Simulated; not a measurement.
# Cu_i (void) in MgO (Fm-3m), charge 0, part 2 of 2

How does the lattice of MgO (Fm-3m) respond to Cu_i (void) at charge 0, and which states lie at the filling edge? The model is a cell of 54 host atoms with 1 Cu put in.

Plane-wave PAW DFT, r2SCAN; relaxation and single points of a defect supercell.

So far: The structure; Geometry, r2SCAN.

## (3) Single point on the relaxed structure

Level of this step: plane-wave PAW DFT, r2SCAN; single point of a neutral defect supercell on the structure relaxed with r2SCAN; PAW set soft_1.

The relaxed structure is kept and the sampling changed to a 2×2×2 shifted mesh. This run also reports how far each state near the gap is spread, and the spin density at the nuclei.

The sampling is now a 2×2×2 shifted mesh.

q0_M1.point/input.yaml reads:

```yaml
crystal:
  checkpoint: "../q0_M1.relax.run"
  host: checkpoint
basis:
  ecutwfc: 500
  xc_grid: 2
hamiltonian:
  xc: r2scan
  pseudopotentials: { kind: paw, paw: { folder: soft_1 } }
kpoints:
  mp_grid: { grid: [2, 2, 2], shift: [0.5, 0.5, 0.5] }
magnetization:
  spin_polarized: true
  initial_magnetization: 1
  spin_locking: { lock_magnetization: hard }
scf:
  occupations: { method: fermi_dirac, width: 0.01 }
  max_iter: 80
output:
  forces: true
  eigenvalues: true
  charged_corrections:
    epsilon: 3.24
    static_epsilon: 10.37
    defect_position: [0.25, 0.25, 0.916667]
  eigenstates: { localisation: true }
  populations: true
  efg: {}
  band_densities: [{ bands: [v1, v1] }, { bands: [c1, c1] }]
  write_density: true
  write_potential: true
  volumetric_format: npy
checkpoint:
  read: "../q0_M1.relax.run"
  write: "../q0_M1.point.run"
  compress: false
  write_wavefunctions: false
  write_every: 100000
```

On the command line:

```
> dft run input.yaml --threads 4 --pin off --max-ram 7536MiB --backend cpu --events-out ev --progress --plain --runs-dir out
```

Numbers of over 12 decimals in the logs are rounded to 6 here.

Output:

```text
[...]
crystal.checkpoint: the structure is that of <dir>, a `relax` run, at its step 6: its result, under r2scan at a charge of 0 e; 55 atoms read, 0 with a starting moment; crystal.structure_sha256 for this input is
[...]
Crystal: 55 atoms, lattice volume = 502.776 Å³
Basis set: ecut = 500 eV, 12675 PW (Γ), exchange–correlation on 144×144×144 points (8 copies of the dense FFT grid, shifted against one another)
Bands: 281, of which v1, the nominal top of the filled ones, is band 226 counted from 1 (225 counted from 0)
Symmetry: 1 space group operations
[...]
k-points: 4 of 8 (time reversal used)
[...]
Stability of the state it starts from, as read at its close in the collinear treatment: not read, because the mixer in use, unlike msr1, does not test its closes by its own steps (another_mixer); its run was given moments
Starting moments: Σ|m| = 1 μB on 55 of 55 sites; this step starts from the density that it was given
[...]
SCF iter  12: F=-74075.320672 eV  HF=-74075.320672 eV  |F-HF|=1.79e-8  |Δ(HF+E_count)|=   1.66e-8  Δρ=8.75e-7 (↑8.42e-7 ↓8.75e-7)  dr2=4.93e-9  dr2_τ=7.44e-11  dr2_m=6.97e-11  M=1.000 μB ∫|m|=1.091 μB  ethr=4.92e-12  ⟨swp⟩=6.1  Hψ=10403  notcnv=0
SCF 1 converged in 12 iterations: F = -74075.320672 eV  dr2 = 4.93e-9
[...]
this state was not tested for a lower state beside it, because the mixer in use, unlike msr1, does not test its closes by its own steps (another_mixer; see scf.mixing.algorithm and scf.lower_state_search)
SCF converged after 12 iterations
Magnetization: 1.0000 μB (226.0000 up, 225.0000 down)
Absolute magnetization: 1.1095 μB (∫|ρ↑−ρ↓|, with the PAW one-centre terms)
[...]
Per-site moments (μB) at R_I (Å): [(0.00253002, 0.833535), (0.059129, 0.819203), (0.00233272, 0.835448), [... 52 left out ...]
Free energy (F): -74075.320672 eV
[...]
Internal energy: -74075.320672 eV  (E = F + TS)
E sigma→0 (E₀):  -74075.320672 eV
Fermi energy:    14.128460 (↑ 14.817143, ↓ 11.868196) eV
[...]
--- Forces (eV/Å), atoms counted from 1 ---
  atom   1  Mg     0.00984707     0.00662492     0.11660112
  atom   2  O      0.27344385     0.27519549    -0.28710282
  atom   3  Mg    -0.01290241    -0.01570408     0.11307333
  [... 2 atoms left out ...]
  atom   6  O     -0.27779677    -0.27335415    -0.28228828
  atom   7  Mg    -0.09788448     0.08818762     0.08294948
  [... 4 atoms left out ...]
  atom  12  O      0.28006517    -0.28816842     0.27798289
  [... 6 atoms left out ...]
  atom  19  Mg     0.08905539    -0.09732670     0.08405621
  [... 4 atoms left out ...]
  atom  24  O     -0.28765802     0.27898976     0.27550526
  atom  25  Mg    -0.08521797    -0.08185066    -0.08832961
  [... 3 atoms left out ...]
  atom  29  Mg     0.08418318     0.08543322    -0.09720575
  [... 25 atoms left out ...]
  atom  55  Cu     0.01382279     0.00769154     0.02563423
  max |Σ_I F_I| component: 1.70e-2 eV/Å
--- PAW observables at the nuclei: V_zz in 10²¹ V/m², potentials from the cell's mean, atoms counted from 1 ---
  [... 2 lines on atoms farther from the defect left out ...]
  atom   2  O  V_zz =    +2.014200   η = 0.0178   by run symmetry: allowed
            electrostatic potential = -625.125564 V   contact ρ = 2155.483259 e/Å³   contact ρ_s (e/Å³): all electrons +2.345803, valence +2.344249
  atom   3  Mg V_zz =    -0.827366   η = 0.1512   by run symmetry: allowed
[...]
atom   6  O  V_zz =    +2.104523   η = 0.0042   by run symmetry: allowed
[...]
atom   7  Mg V_zz =    +0.036419   η = 0.4130   by run symmetry: allowed
[...]
atom  12  O  V_zz =    +1.996621   η = 0.0139   by run symmetry: allowed
[...]
atom  19  Mg V_zz =    +0.040072   η = 0.3027   by run symmetry: allowed
[...]
atom  24  O  V_zz =    +2.002629   η = 0.0175   by run symmetry: allowed
[...]
atom  25  Mg V_zz =    +0.023551   η = 0.2178   by run symmetry: allowed
[...]
atom  29  Mg V_zz =    +0.029371   η = 0.7586   by run symmetry: allowed
[...]
atom  55  Cu V_zz =    -0.533231   η = 0.6814   by run symmetry: allowed
[...]
--- Band table (eV; the first three rows and the last of 8) ---
[...]
[... further k-points left out ...]
--- Löwdin populations: 55 sites ---
  site symbol       q [e]    m [muB]
     0     Mg      8.4428     0.0104
     1      O      7.3774     0.0592
     2     Mg      8.4419     0.0092
  [... 2 atoms left out ...]
     5      O      7.3763     0.0604
     6     Mg      8.4922     0.0413
  [... 4 atoms left out ...]
    11      O      7.3781     0.0573
  [... 6 atoms left out ...]
    18     Mg      8.4931     0.0419
  [... 4 atoms left out ...]
    23      O      7.3778     0.0581
    24     Mg      8.4906     0.0406
  [... 3 atoms left out ...]
    28     Mg      8.4911     0.0404
  [... 25 atoms left out ...]
    54     Cu     18.5763     0.2148
  spilling = 0.008588 (of n_electrons = 451.000000)
--- Band densities, each state counted as filled ---
  window                                       electrons  max residual (eV)  cut levels
  bands: [v1, v1]                    1.000000 + 1.000000             7.5e-5           0
  bands: [c1, c1]                    1.000000 + 1.000000             7.8e-5           0
```

The job ended after 2.5 min (4 threads of Intel Xeon 6975P-C (Granite Rapids), shared host; peak memory 4.1 GiB; 9.2 min of CPU time).

In the SCF lines HF is the Harris–Foulkes energy and dr2 the Hartree energy of the density residual, in eV; the loop may stop once dr2 is under the threshold and the program's other checks hold. Hψ counts applications of the Hamiltonian.

Under r2SCAN at a 2×2×2 shifted mesh the largest force component on this structure is 0.29 eV/Å, so it isn't at rest in these settings.

States next to the filling edge at the first k-point, on the run's own zero (eigenstates.tsv). The participation number counts the atoms that a state is spread over, of 55; bands count from 0.

| spin | band | energy (eV) | occupation | participation | largest share on | share |
| --- | --- | --- | --- | --- | --- | --- |
| down | 219 | 7.903 | 1.00 | 25.5 | O4 | 0.07 |
| down | 220 | 9.273 | 1.00 | 1.8 | Cu55 | 0.74 |
| down | 221 | 9.275 | 1.00 | 1.8 | Cu55 | 0.74 |
| down | 222 | 9.721 | 1.00 | 2.3 | Cu55 | 0.64 |
| down | 223 | 9.786 | 1.00 | 2.5 | Cu55 | 0.61 |
| down | 224 | 9.793 | 1.00 | 2.5 | Cu55 | 0.61 |
| down | 225 | 13.939 | 0.00 | 43.6 | Cu55 | 0.06 |
| down | 226 | 15.578 | 0.00 | 29.0 | Cu55 | 0.11 |
| down | 227 | 16.323 | 0.00 | 49.3 | O6 | 0.04 |
| down | 228 | 16.688 | 0.00 | 39.5 | O12 | 0.06 |
| down | 229 | 16.697 | 0.00 | 40.1 | O2 | 0.06 |
| up | 220 | 9.229 | 1.00 | 1.8 | Cu55 | 0.74 |
| up | 221 | 9.231 | 1.00 | 1.8 | Cu55 | 0.74 |
| up | 222 | 9.605 | 1.00 | 2.3 | Cu55 | 0.65 |
| up | 223 | 9.670 | 1.00 | 2.5 | Cu55 | 0.62 |
| up | 224 | 9.676 | 1.00 | 2.5 | Cu55 | 0.62 |
| up | 225 | 13.703 | 1.00 | 32.5 | Cu55 | 0.09 |
| up | 226 | 15.306 | 0.00 | 31.5 | Cu55 | 0.11 |
| up | 227 | 16.210 | 0.00 | 48.3 | O6 | 0.05 |
| up | 228 | 16.542 | 0.00 | 33.4 | O12 | 0.07 |
| up | 229 | 16.553 | 0.00 | 34.1 | O2 | 0.07 |
| up | 230 | 16.769 | 0.00 | 49.5 | O6 | 0.04 |

Löwdin populations of the atoms near the centre, and their excess over far atoms of the same element, which can also hold differences between inequivalent host sites (the log counts sites from 0):

| atom | distance from the centre (Å) | electrons | excess |
| --- | --- | --- | --- |
| Cu55 | 0.02 | 18.576 | - |
| O2 | 1.98 | 7.377 | -0.053 |
| O24 | 1.98 | 7.378 | -0.053 |
| O12 | 1.98 | 7.378 | -0.053 |
| O6 | 2.00 | 7.376 | -0.054 |
| Mg25 | 2.15 | 8.491 | 0.050 |
| Mg19 | 2.16 | 8.493 | 0.053 |
| Mg7 | 2.16 | 8.492 | 0.052 |

The largest moments in the atoms' spheres: O6 0.06, O2 0.06, O24 0.06, O12 0.06, Mg19 0.01, Mg7 0.01 μB.

Isotropic hyperfine couplings from the contact spin densities (Fermi contact term with core polarisation, no dipolar part), the largest:

| atom | isotope | distance from the centre (Å) | contact spin density (e/Å³) | A (MHz) |
| --- | --- | --- | --- | --- |
| Cu55 | 63Cu | 0.02 | 14.3 | 2508.7 |
| O6 | 17O | 2.00 | 2.44 | -219.5 |
| O2 | 17O | 1.98 | 2.35 | -210.7 |
| O24 | 17O | 1.98 | 2.32 | -208.6 |
| O12 | 17O | 1.98 | 2.31 | -207.1 |
| Mg19 | 25Mg | 2.16 | 1.18 | -47.9 |
| Mg7 | 25Mg | 2.16 | 1.17 | -47.4 |
| Mg25 | 25Mg | 2.15 | 1.16 | -47.2 |
| Mg29 | 25Mg | 2.16 | 1.15 | -46.8 |
| O20 | 17O | 3.53 | 0.447 | -40.2 |

Spin density in the ac plane at fractional y = 0.250, through the centre, with atoms of Cu within 0.45 Å of it.

Ten even steps from '0' (-0.075 e/Å³) to '9' (0.041 e/Å³), each cell a mean:
```
6799734898766666666666666
6678720378766666666666666
6666642257666666666666666
6666666666666666666666666
6667768997677666666666666
6666667898666666666666666
6666666788766666666666666
6666666677766666666666666
6666666666666666666666666
6666666666666666666666666
6666666666666666666666666
6666666666666666666666666
6666666666666666666666666
6666666666666666666666666
6666666666666666666666666
6666666666666666666666666
6666666666666666666666666
6666666666666666666666666
6666666666666666666666666
6667666666666666666666666
6667766666666666666666666
7666666766666666666666666
7777667777666666666666666
7899768997666666666666666
```
Columns run along a (8.9 Å), rows up along c (8.9 Å). Atoms in or near the plane, at fractional coordinates: Cu at (0.25, 0.92).

Electrostatic potential energy in the ac plane at fractional y = 0.250, through the centre, with atoms of Cu within 0.45 Å of it. With pseudopotentials it is smooth inside the atoms' cores, unlike the true potential.

Values in eV, 13 rows by 16 columns, each cell a mean:
```
  7   8  -7 -24 -22  -3   7   8  10  11   8  -1   3   9  11   9
 12  11   6 -15 -24 -17   9  10  12  12  12  11   6   9  12  12
  8   6   1   9   0   0  10   5   2   9   6   9   1  -3   9   7
-15   2   9  12   9   2   5  10  10   8  -7 -12   5  10  10  -2
 -7  -3   9  12  10   1  -6   5  11  11   4  -9   1  10  11   7
 10   8  10  12  11  10   6   6  10  11  11  10   8  11  12  11
 10   5  -4   9   9   9   9  -4   5  10   9  10  -1   0  10   9
 -8   5   5   8   4  -9   1   6   6   7  -6  -5   6   5   9  -1
-14  -5   9  12   7 -10 -13   6  11  10  -2 -17   0  10  11   4
  8   6  10  12  11   9   5   8  11  12  10   6   6  10  12  11
 12   7   3  12  11  10   9   0   8  11  11  11   1   5  10  10
  6  10   7  11   9   2   3   1   3   8   1   4   4   0   6   1
 -4   6   3  -4   3   1  -6   5  10   8  -8 -19   2  10   9  -2
```
Columns run along a (8.9 Å; values clipped at the 3rd and 97th percentile), rows up along c (8.9 Å). Atoms in or near the plane, at fractional coordinates: Cu at (0.25, 0.92).

Valence density in the ac plane at fractional y = 0.250, through the centre, with atoms of Cu within 0.45 Å of it. It is the smooth field of the valence electrons, not physical close to the nuclei.

Ten steps, logarithmic in the rise over the least value, from '_' (0 e/Å³) to '@' (54 e/Å³), each cell a mean:
```
______..==##**==..__________________..____________
______..--%%@@##--________________________________
____......**%%%%==......____________......________
__........::==++--......::..________..::::..______
__..::::::............::::::..______..::--::..____
____..::::..__________..::::..________..::::..____
::..__......____________......__..::..__......__..
::::____________________________..::::____________
__..______________..________________..____________
__________________________________________________
__......____________......__________......________
__..::::::__________..::::..________..::::..______
____::--::..________..::::::________..::--::..____
____..::::..________....::::..________..::::..____
::..____....____::::____......__..::..__......__..
::::____________..::..__________..::::____________
__..______________..________________..____________
____..____________________________________________
__........__________......__________......________
__..::::..__________..::::..________..::::..______
____..::::..________..::--::..______..::--::..____
______......__________..::::..________..::::..____
________....______..____....____..::..__......__..
______..::::::..________________..::::____________
```
Columns run along a (8.9 Å), rows up along c (8.9 Å). Atoms in or near the plane, at fractional coordinates: Cu at (0.25, 0.92).

From the caveats of place-levels on the r2SCAN run of this state at a 2×2×2 shifted mesh, each cut to its opening words:

- charge 0 (1 μB): a band-filling correction moves a carrier to the host's band edge, which changes its energy by -0.105 eV
- charge 0 (1 μB): its moments are held at its close (magnetization.spin_locking), by a field of 0.189 eV a Bohr magneton, and its energy and levels are of the state that this [...]
- charge 0 (1 μB): flagged: stability check not made

## (4) What came out

```
charge                                                                 : 0
total moment                                                           : 1.00 μB, locked in the input
energy gained in the first finished relaxation of this state as set up : 8.59 eV, from the start as set up
largest displacement from the places given at the start                : 0.34 Å
neighbours of Cu55                                                     : O 1.98, O 1.99, O 1.99, O 1.99, Mg 2.15, Mg 2.16, Mg 2.16, Mg 2.16 Å
states at the filling edge                                             : highest filled above lowest empty
```

What this shows: At charge 0 the cell relaxes by 8.59 eV from its start (a figure that depends in part on that start) in its first finished relaxation; after the last one (r2SCAN) atoms stand up to 0.34 Å from the places given at the start. place-levels (r2SCAN) holds charge 0 at 1 μB, and puts (+1/0) at 5.72 eV (with band filling) above the valence top, with a gap of 5.68 eV. The energy fell by 8.589 eV from the randomly displaced start; against the sites as typed, Mg19 ends farthest off, by 0.34 Å, once the mean shift is taken out. Under r2SCAN at a 2×2×2 shifted mesh, the highest filled level lies above the lowest empty one, over k-points or spin channels, under a smearing of 0.01 eV. Under r2SCAN at a 2×2×2 shifted mesh, the place-levels run that reads this state adds a band-filling term of -0.10 eV, which it does where it finds carriers beyond a band edge of the host. Under r2SCAN the spin or a carrier reads as spread out; as far as it is, those hyperfine couplings shrink as the cell grows and aren't those of a centre alone. Limits: the images are only 8.9 Å apart; r2SCAN makes the gap too small and tends to spread out bound carriers; force components of up to 0.29 eV/Å remain in a run at the final settings.

[Logs are printed without paths, hosts, clocks, repeated set-up lines and the standing remarks that a program may print on its own settings, such as how far it seeks lower states.]

[Hosts, paths, dates, database ids (printed as entryN), source tags and the programs' standing remarks are cut or masked in the printed files.]

[A defect's name tells the site on which it was built; relaxed atoms can leave that site.]

[For some hosts the program warned that the k-mesh of the response run may be too coarse for force constants and the static dielectric constant; such warnings are not shown here.]
